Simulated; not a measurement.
## V_Al in SrAl2S4 (Cccm): charge-transition levels and formation energies

Aim: at which Fermi levels does V_Al in SrAl2S4 (Cccm) change its charge? The model is a cell of 56 host atoms with 1 Al taken out.

Program: an electronic-structure code. Level of theory: place-levels on PBEsol runs: charge-transition levels and formation energies with image-charge correction and potential alignment at the atomic sites. Results are calculated unless marked as measured.

## (1) The structure

The cell holds 55 atoms: 8 Sr, 15 Al and 32 S. Cell: a = 14.695 Å, b = 11.978 Å, c = 11.937 Å, α = 75.8°, β = 52.2°, γ = 52.0°. It derives from SrAl2S4 (space group Cccm). Nearest the centre at fractional (0.619, 0.381, 0.620): S30 at 2.25 Å, S47 at 2.27 Å, S53 at 2.27 Å, S27 at 2.29 Å, Al13 at 2.95 Å, Al14 at 2.98 Å, S25 at 3.71 Å, Sr4 at 3.76 Å.

Known beforehand: the electronic dielectric constant, (5.15, 4.65, 4.64), and the static one, (9.32, 8.46, 7.92), computed on the host (DFPT, PBEsol).

The cell's shortest repeat is 11.8 Å.

## (2) What was run first

Levels follow from differences of total energies between charge states, each relaxed by itself.

Random displacements of about 0.05 Å break the site symmetry at the start, so that the relaxation can reach a distorted minimum if there is one. Forces are taken at one point at (¼, ¼, ¼). The cell holds 3 electrons more than the neutral one, with a uniform background that keeps it neutral on the whole.

The sampling was tested on the host first: at the k-points planned (1x1x1 shifted 0.25 0.25 0.25) its energy lies 0.001 eV an atom from the dense-mesh value, under the bound of 0.02 eV set for this test; that bounds the host's error, not the defect's.

One state's input; the others differ in charge, spin, start and seed, and in occupations where the table says so.

The input, qm3.relax/input.yaml:

```yaml
crystal:
  lattice:
    - [0.0, 10.36681709, 10.41477452]
    - [5.91708563, 0.0, 10.41477452]
    - [5.91708563, 10.36681709, 0.0]
  atoms:
    - { symbol: Sr, position: [0.375, 0.875, 0.125] }
    - { symbol: Sr, position: [0.375, 0.875, 0.625] }
    - { symbol: Sr, position: [0.875, 0.375, 0.125] }
    - { symbol: Sr, position: [0.875, 0.375, 0.625] }
[... 1 atom line left out ...]
    - { symbol: Sr, position: [0.125, 0.625, 0.875] }
    - { symbol: Sr, position: [0.625, 0.125, 0.375] }
    - { symbol: Sr, position: [0.625, 0.125, 0.875] }
[... 4 atom lines left out ...]
    - { symbol: Al, position: [0.38139061, 0.61860939, 0.88018632] }
    - { symbol: Al, position: [0.88139061, 0.11860939, 0.38018632] }
[... 9 atom lines left out ...]
    - { symbol: S, position: [0.32363615, 0.67636385, 0.09106717] }
    - { symbol: S, position: [0.32363615, 0.67636385, 0.59106717] }
[... 1 atom line left out ...]
    - { symbol: S, position: [0.82363615, 0.17636385, 0.59106717] }
[... 1 atom line left out ...]
    - { symbol: S, position: [0.17636385, 0.82363615, 0.90893283] }
    - { symbol: S, position: [0.67636385, 0.32363615, 0.40893283] }
    - { symbol: S, position: [0.67636385, 0.32363615, 0.90893283] }
[... 10 atom lines left out ...]
    - { symbol: S, position: [0.91743096, 0.41743096, 0.33256904] }
[... 1 atom line left out ...]
    - { symbol: S, position: [0.08256904, 0.08256904, 0.16743096] }
[... 2 atom lines left out ...]
    - { symbol: S, position: [0.58256904, 0.58256904, 0.66743096] }
[... 3 atom lines left out ...]
    - { symbol: S, position: [0.58256904, 0.08256904, 0.66743096] }
[... 1 atom line left out ...]
    - { symbol: S, position: [0.41743096, 0.41743096, 0.83256904] }
    - { symbol: S, position: [0.91743096, 0.91743096, 0.33256904] }
    - { symbol: S, position: [0.91743096, 0.91743096, 0.83256904] }
  host:
    repeats: [1, 1, 1]
    atoms:
      - { symbol: Sr, position: [0.375, 0.875, 0.125] }
      - { symbol: Sr, position: [0.375, 0.875, 0.625] }
      # ... 54 more atoms of the perfect host
total_charge: -3
basis:
  ecutwfc: 420
  xc_grid: 2
hamiltonian:
  xc: pbesol
kpoints:
  mp_grid: { grid: [1, 1, 1], shift: [0.25, 0.25, 0.25] }
scf:
  occupations: { method: fixed }
  max_iter: 100
output:
  forces: true
  charged_corrections:
    epsilon: [5.15, 4.65, 4.64]
    static_epsilon: [9.32, 8.46, 7.92]
    defect_position: [0.619155, 0.380845, 0.62021]
relax:
  f_tol: 0.02
  max_steps: 80
  random_displacement: { amplitude: 0.05, seed: 4402 }
checkpoint:
  write: "../qm3.relax.run"
  compress: false
  write_wavefunctions: true
  write_every: 100000
```

Started as:

```sh
dft run input.yaml --threads 8 --pin off --max-ram 22609MiB --backend cpu --events-out ev --progress --plain --runs-dir out
```

The relaxed structure is kept and the sampling changed to a 2×2×2 shifted mesh.

The run of this state that the levels use, under PBEsol:

The input, qm3.point/input.yaml:

```yaml
crystal:
  checkpoint: "../qm3.relax.run"
  host: checkpoint
total_charge: -3
basis:
  ecutwfc: 420
  xc_grid: 2
hamiltonian:
  xc: pbesol
kpoints:
  mp_grid: { grid: [2, 2, 2], shift: [0.5, 0.5, 0.5] }
scf:
  occupations: { method: fermi_dirac, width: 0.01 }
  max_iter: 100
output:
  forces: true
  eigenvalues: true
  charged_corrections:
    epsilon: [5.15, 4.65, 4.64]
    static_epsilon: [9.32, 8.46, 7.92]
    defect_position: [0.619155, 0.380845, 0.62021]
  eigenstates: { localisation: true }
  populations: true
checkpoint:
  read: "../qm3.relax.run"
  write: "../qm3.point.run"
  compress: false
  write_wavefunctions: false
  write_every: 100000
```

Relaxations under PBEsol at one point at (¼, ¼, ¼); times on 8 threads of Arm Neoverse V2, shared host:

| charge | moment (μB) | occupations | outcome | steps | largest displacement against the far atoms (Å) | time |
| --- | --- | --- | --- | --- | --- | --- |
| −3 | 0 | fixed | converged | 10 | 0.61 | 60 s |
| −2 | 1 | fixed | converged | 14 | 0.61 | 3.5 min |
| −1 | 0 | fixed | converged | 16 | 0.39 | 2.2 min |
| −1 | 2 | fixed | converged | 6 | 0.15 | 88 s |
| 0 | 1 | fixed | converged | 11 | 0.73 | 3.7 min |
| 0 | 3 | fixed | converged | 7 | 0.17 | 2.1 min |
| +1 | 0 | fixed | converged | 9 | 0.77 | 96 s |
| +1 | 2 | fixed | converged | 15 | 1.69 | 5.1 min |

Single points under PBEsol at a 2×2×2 shifted mesh; times on 8 threads of Arm Neoverse V2, shared host:

| charge | moment (μB) | occupations | outcome | time |
| --- | --- | --- | --- | --- |
| −3 | 0 | fermi-dirac | converged | 59 s |
| −2 | 1 | fermi-dirac | converged | 2.8 min |
| −1 | 0 | fermi-dirac | converged | 61 s |
| −1 | 2 | fermi-dirac | converged | 2.1 min |
| 0 | 1 | fermi-dirac | converged | 1.9 min |
| 0 | 3 | fermi-dirac | converged | 1.9 min |
| +1 | 0 | fermi-dirac | converged | 44 s |
| +1 | 2 | fermi-dirac | converged | 1.9 min |

Distances (Å) from the ideal centre to the nearest atoms after relaxation with PBEsol:

| charge | moment (μB) | 1. | 2. | 3. | 4. | 5. | 6. |
| --- | --- | --- | --- | --- | --- | --- | --- |
| −3 | 0 | S 2.19 | S 2.45 | S 2.47 | Al 2.75 | S 2.89 | Al 2.92 |
| −2 | 1 | S 2.12 | S 2.21 | S 2.39 | S 2.89 | Al 2.90 | Al 2.90 |
| −1 | 0 | S 1.95 | S 2.09 | S 2.35 | S 2.64 | Al 2.92 | Al 2.93 |
| −1 | 2 | S 2.18 | S 2.28 | S 2.32 | S 2.41 | Al 2.93 | Al 3.00 |
| 0 | 1 | S 1.62 | S 1.72 | S 2.37 | S 2.40 | Al 2.90 | Al 3.24 |
| 0 | 3 | S 2.10 | S 2.17 | S 2.25 | S 2.36 | Al 2.91 | Al 2.97 |
| +1 | 0 | S 1.70 | S 1.70 | S 1.75 | S 1.84 | Al 3.20 | Al 3.36 |
| +1 | 2 | S 0.74 | S 2.19 | S 2.35 | S 2.41 | Al 2.91 | Al 3.05 |

## (3) place-levels, PBEsol

A charged cell interacts with its images and the background, and its potential has another zero than the host's. place-levels removes the first by a point-charge model, screened by the static dielectric constant since the ions have relaxed around the charge, and the second by comparing potentials at atoms far from the defect.

The host is a run of the defect-free crystal in the same cutoffs, grids and k-points, so that basis and sampling errors cancel in part in the differences. Its band edges come from a run of the primitive cell that searches the zone for them. The host is run in a cell of 28 atoms on a matching mesh. Chemical potentials are energies per atom of Al (fcc), run with the same functional and cutoff.

The input, levels.point.yaml:

```yaml
host:
  run: host.point.run
  levels_from: { run: edges.point.run }
states: [qm3.point.run, qm2_M1.point.run, qm1.point.run, qm1_M2.point.run, q0_M1.point.run, q0_M3.point.run, qp1.point.run, qp1_M2.point.run]
geometry_from:
  qm3.point.run: qm3.relax.run
  qm2_M1.point.run: qm2_M1.relax.run
  qm1.point.run: qm1.relax.run
  qm1_M2.point.run: qm1_M2.relax.run
  q0_M1.point.run: q0_M1.relax.run
  q0_M3.point.run: q0_M3.relax.run
  qp1.point.run: qp1.relax.run
  qp1_M2.point.run: qp1_M2.relax.run
  host.point.run: host.relax.run
chemical_potentials:
  Al:
    energy: -524.553864
    dataset: <sha256 of the dataset>
epsilon: [5.15, 4.65, 4.64]
static_epsilon: [9.32, 8.46, 7.92]
vertical:
  - { from: qm3.point.run, to: qm3.point_neutral.run }
  - { from: qm2_M1.point.run, to: qm2_M1.point_neutral.run }
  - { from: qm1.point.run, to: qm1.point_neutral.run }
  - { from: qm1_M2.point.run, to: qm1_M2.point_neutral.run }
  - { from: qp1.point.run, to: qp1.point_neutral.run }
  - { from: qp1_M2.point.run, to: qp1_M2.point_neutral.run }
```

Started as:

```sh
dft place-levels levels.point.yaml -- --threads 8 --pin off --max-ram 22609MiB
```

Numbers of over 12 decimals in the logs are rounded to 6 here.

The program printed:

```text
[... repeated set-up lines and file paths are left out, and long positions are rounded to six places ...]
(+1/0) 0.768 eV above the valence edge, 3.032 eV under the conduction edge
(0/-1) 1.594 eV above the valence edge, 2.206 eV under the conduction edge; not on the lower envelope
(-1/-2) 1.308 eV above the valence edge, 2.492 eV under the conduction edge; not on the lower envelope
(-2/-3) 1.862 eV above the valence edge, 1.938 eV under the conduction edge
(0/-2) 1.451 eV above the valence edge, 2.349 eV under the conduction edge: charges between them are lowest nowhere
formation energy of charge +1: +4.970 eV with the Fermi level at the valence edge
formation energy of charge 0: +5.738 eV with the Fermi level at the valence edge
formation energy of charge -1: +7.332 eV with the Fermi level at the valence edge
formation energy of charge -2: +8.640 eV with the Fermi level at the valence edge
formation energy of charge -3: +10.502 eV with the Fermi level at the valence edge
vertical -3 to 0: no energy, since no alignment is typed
  the change from vertical[0].from (qm3.point.run) to vertical[0].to (qm3.point_neutral.run): by its spins about the atoms it stands at 0.570 0.431 0.697, with an rms radius of about 2.2 Å (0.6 0.4 2.0 Å across the planes of the cell's vectors); [...]
vertical -2 to 0: no energy, since no alignment is typed
  the change from vertical[1].from (qm2_M1.point.run) to vertical[1].to (qm2_M1.point_neutral.run): by its potential at epsilon [5.15, 4.65, 4.64] it stands at 0.625 0.368 0.600, with an rms radius of about 4.7 Å (2.8 2.6 2.7 Å across the planes of the cell's [...]
vertical -1 to 0: no energy, since no alignment is typed
  the change from vertical[2].from (qm1.point.run) to vertical[2].to (qm1.point_neutral.run): by its potential at epsilon [5.15, 4.65, 4.64] it stands at 0.721 0.254 0.588, with an rms radius of about 3.7 Å (2.2 2.4 1.7 Å across the planes of the cell's [...]
vertical -1 to 0: no energy, since no alignment is typed
  the change from vertical[3].from (qm1_M2.point.run) to vertical[3].to (qm1_M2.point_neutral.run): by its potential at epsilon [5.15, 4.65, 4.64] it stands at 0.670 0.334 0.636, with an rms radius of about 3.8 Å (2.3 2.3 2.1 Å across the planes of the cell's [...]
vertical +1 to 0: no energy, since no alignment is typed
  the change from vertical[4].from (qp1.point.run) to vertical[4].to (qp1.point_neutral.run): by its potential at epsilon [5.15, 4.65, 4.64] it stands at 0.639 0.363 0.640, with an rms radius of about 2.7 Å (1.5 1.5 1.6 Å across the planes of the cell's [...]
vertical +1 to 0: no energy, since no alignment is typed
  the change from vertical[5].from (qp1_M2.point.run) to vertical[5].to (qp1_M2.point_neutral.run): by its spins about the atoms it stands at 0.554 0.437 0.696, with an rms radius of about 3.3 Å (1.9 1.8 2.0 Å across the planes of the cell's vectors); [...]
  edges by pbesol of host.levels_from (edges.point.run), its mesh sampled to repeats of 31.24 Å (the valence edge +0.086 eV and the conduction edge -0.172 eV from those of the host's own run), gap 3.800 eV; the host is sampled to repeats of 23.87 Å
  the defect's cells are sampled to repeats of 23.87 Å, like sampling
  charge +1: -64204.6901 eV with its correction of +0.101 eV, at epsilon [9.32, 8.46, 7.92], aligned at sites: -0.1221 eV, mean over 19 atomic sites at or beyond 5.92 Å from the host's site at [0.6187, 0.3811, 0.6199] by the defect at [0.6192, 0.3808, [...]
  charge 0: +0.000 eV for its dipole among its images, +0.000 omitted
  charge -1: -64193.4437 eV with its correction of +0.378 eV, at epsilon [9.32, 8.46, 7.92], aligned at sites: -0.1551 eV, mean over 19 atomic sites at or beyond 5.92 Å from the host's site at [0.6187, 0.3811, 0.6199] by the defect at [0.6192, 0.3808, [...]
  charge -2: -64187.6939 eV with its correction of +1.138 eV, at epsilon [9.32, 8.46, 7.92], aligned at sites: -0.1224 eV, mean over 19 atomic sites at or beyond 5.92 Å from the host's site at [0.6187, 0.3811, 0.6199] by the defect at [0.6192, 0.3808, [...]
  states[1] (qm2_M1.point.run): levels filled in part (TS 0.002 eV): its energy is of no whole electron's
  charge -3: -64181.3900 eV with its correction of +2.352 eV, at epsilon [9.32, 8.46, 7.92], aligned at sites: -0.1144 eV, mean over 19 atomic sites at or beyond 5.92 Å from the host's site at [0.6187, 0.3811, 0.6199] by the defect at [0.6192, 0.3808, [...]
  charge +1: states[7] (qp1_M2.point.run) stands 0.494 eV higher, with a moment of 2.00 μB against 0.00
  charge 0: states[5] (q0_M3.point.run) stands 0.981 eV higher, with a moment of 3.00 μB against 1.00
  charge -1: states[2] (qm1.point.run) stands 0.238 eV higher, with a moment of 0.00 μB against 2.00
  of states[6] (qp1.point.run): its displacements don't fall off away from the defect: farther atoms stand 0.041 Å off the host's places. [...]
  of states[4] (q0_M1.point.run): its displacements don't fall off away from the defect: farther atoms stand 0.035 Å off the host's places. [...]
  of states[3] (qm1_M2.point.run): it parts from the run at its places by a charge that spreads by about 2.3 Å along one vector (1.6 Å or more is wide), by its potential at epsilon [5.15, 4.65, 4.64], taken for that of held ions (one typed too small widens [...]
  of states[1] (qm2_M1.point.run): it parts from the run at its places by a charge that spreads by about 2.8 Å along one vector (1.6 Å or more is wide), by its potential at epsilon [5.15, 4.65, 4.64], taken for that of held ions (one typed too small widens [...]
  of states[0] (qm3.point.run): it parts from the run at its places by a charge that spreads by about 2 Å along one vector (1.6 Å or more is wide), by the spins about the atoms, where the cell does not tell a trapped carrier from a band state. [...]
  of states[7] (qp1_M2.point.run): it parts from the run at its places by a charge that spreads by about 2 Å along one vector (1.6 Å or more is wide), by the spins about the atoms, where the cell does not tell a trapped carrier from a band state. [...]
  of states[5] (q0_M3.point.run): its displacements don't fall off away from the defect: farther atoms stand 0.014 Å off the host's places. [...]
  of states[2] (qm1.point.run): it parts from the run at its places by a charge that spreads by about 2.4 Å along one vector (1.6 Å or more is wide), by its potential at epsilon [5.15, 4.65, 4.64], taken for that of held ions (one typed too small widens it), [...]
  of vertical[0].from (qm3.point.run): its displacements don't fall off away from the defect: farther atoms stand 0.039 Å off the host's places. [...]
  vertical[0].to (qm3.point_neutral.run): levels filled in part (TS 0.007 eV): its energy is of no whole electron's
  of vertical[0].to (qm3.point_neutral.run): its displacements don't fall off away from the defect: farther atoms stand 0.039 Å off the host's places. [...]
  vertical[1].from (qm2_M1.point.run): levels filled in part (TS 0.002 eV): its energy is of no whole electron's
  of vertical[1].from (qm2_M1.point.run): its displacements don't fall off away from the defect: farther atoms stand 0.038 Å off the host's places. [...]
  vertical[1].to (qm2_M1.point_neutral.run): levels filled in part (TS 0.006 eV): its energy is of no whole electron's
  of vertical[1].to (qm2_M1.point_neutral.run): its displacements don't fall off away from the defect: farther atoms stand 0.038 Å off the host's places. [...]
  of vertical[2].from (qm1.point.run): its displacements don't fall off away from the defect: farther atoms stand 0.027 Å off the host's places. [...]
  of vertical[2].to (qm1.point_neutral.run): its displacements don't fall off away from the defect: farther atoms stand 0.027 Å off the host's places. [...]
  of vertical[3].from (qm1_M2.point.run): its displacements don't fall off away from the defect: farther atoms stand 0.023 Å off the host's places. [...]
  of vertical[3].to (qm1_M2.point_neutral.run): its displacements don't fall off away from the defect: farther atoms stand 0.023 Å off the host's places. [...]
  of vertical[4].from (qp1.point.run): its displacements don't fall off away from the defect: farther atoms stand 0.041 Å off the host's places. [...]
  vertical[4].to (qp1.point_neutral.run): levels filled in part (TS 0.009 eV): its energy is of no whole electron's
  of vertical[4].to (qp1.point_neutral.run): its displacements don't fall off away from the defect: farther atoms stand 0.041 Å off the host's places. [...]
  of vertical[5].from (qp1_M2.point.run): its displacements don't fall off away from the defect: farther atoms stand 0.027 Å off the host's places. [...]
  of vertical[5].to (qp1_M2.point_neutral.run): its displacements don't fall off away from the defect: farther atoms stand 0.027 Å off the host's places. [...]
```

It took 0.95 s on 8 threads of Arm Neoverse V2, shared host.

Under PBEsol the gap is 3.80 eV, (+1/0) 0.77, (0/−1) 1.59, (−1/−2) 1.31, (−2/−3) 1.86 eV; the steps are inverted, so the lowest state changes at (0/−2) 1.45 eV.

Levels between the charges placed, in eV above the valence top:

|  | gap (eV) | (+1/0) | (0/−1) | (−1/−2) | (−2/−3) |
| --- | --- | --- | --- | --- | --- |
| PBEsol | 3.80 | 0.77 | 1.59 | 1.31 | 1.86 |

Corrections by state:

| charge | moment (μB) | image terms and alignment (eV) | band filling (eV) | ε used | over the lowest of its charge, as the program ranks them, band filling apart (eV) |
| --- | --- | --- | --- | --- | --- |
| +1 | 0.0 | 0.101 | - | principal values (7.92, 8.46, 9.32) | 0.000 |
| 0 | 1.0 | 0.000 | - | - | 0.000 |
| −1 | 2.0 | 0.378 | - | principal values (7.92, 8.46, 9.32) | 0.000 |
| −2 | 1.0 | 1.138 | - | principal values (7.92, 8.46, 9.32) | 0.000 |
| −3 | 0.0 | 2.352 | - | principal values (7.92, 8.46, 9.32) | 0.000 |
| +1 | 2.0 | 0.069 | - | principal values (7.92, 8.46, 9.32) | 0.494 |
| 0 | 3.0 | 0.000 | - | - | 0.981 |
| −1 | 0.0 | 0.371 | - | principal values (7.92, 8.46, 9.32) | 0.238 |

The charged structures listed were also run neutral, and place-levels reads from each pair, by the potential or the spins, how wide the charge is by which they differ; that can be the carrier of either run.

| charge | rms radius (Å) | spread where it is widest against the cell (Å) | wide from (Å) | reading |
| --- | --- | --- | --- | --- |
| +1 | 2.7 | 1.57 | 1.60 | narrow |
| −1 | 3.8 | 2.27 | 1.60 | wide |
| −2 | 4.7 | 2.83 | 1.60 | wide |
| −3 | 2.2 | 2.03 | 1.60 | wide |

The neutral runs of these pairs need not share the spin of the lowest neutral state, and very wide values only mean spread over the cell.

From the program's caveats on the states, each cut to its opening words:

- charge +1: its displacements don't fall off away from the defect: farther atoms stand 0.041 Å off the host's places
- charge 0 (1 μB): its displacements don't fall off away from the defect: farther atoms stand 0.035 Å off the host's places
- charge −1 (2 μB): it parts from the run at its places by a charge that spreads by about 2.3 Å along one vector (1.6 Å or more is wide), by its potential at epsilon [5.15, 4.65, [...]
- charge −1 (2 μB): its displacements don't fall off away from the defect: farther atoms stand 0.023 Å off the host's places
- charge −2 (1 μB): it parts from the run at its places by a charge that spreads by about 2.8 Å along one vector (1.6 Å or more is wide), by its potential at epsilon [5.15, 4.65, [...]
- charge −2 (1 μB): its displacements don't fall off away from the defect: farther atoms stand 0.038 Å off the host's places
- charge −3, +1 (2 μB): it parts from the run at its places by a charge that spreads by about 2 Å along one vector (1.6 Å or more is wide), by the spins about the atoms, where the [...]
- charge −3: the far atoms show a dipole or second moment of the defect's charge, for which the correction takes or leaves out 0.055 eV: further moments aren't read, and [...]
- charge −3: its displacements don't fall off away from the defect: farther atoms stand 0.039 Å off the host's places
- charge +1 (2 μB), −1: its displacements don't fall off away from the defect: farther atoms stand 0.027 Å off the host's places
- charge 0 (3 μB): its displacements don't fall off away from the defect: farther atoms stand 0.014 Å off the host's places
- charge −1: it parts from the run at its places by a charge that spreads by about 2.4 Å along one vector (1.6 Å or more is wide), by its potential at epsilon [5.15, 4.65, [...]

(Continued in part 2 of 2.)

[Logs are printed without paths, hosts, clocks, repeated set-up lines and the standing remarks that a program may print on its own settings, such as how far it seeks lower states.]

[Hosts, paths, dates, database ids (printed as entryN), source tags and the programs' standing remarks are cut or masked in the printed files.]

[Where a table of states has a column of steps, it counts the stored structures, which are thinned; the runs took as many ionic steps or more.]

[A defect's name tells the site on which it was built; relaxed atoms can leave that site.]

[For some hosts the program warned that the k-mesh of the response run may be too coarse for force constants and the static dielectric constant; such warnings are not shown here.]
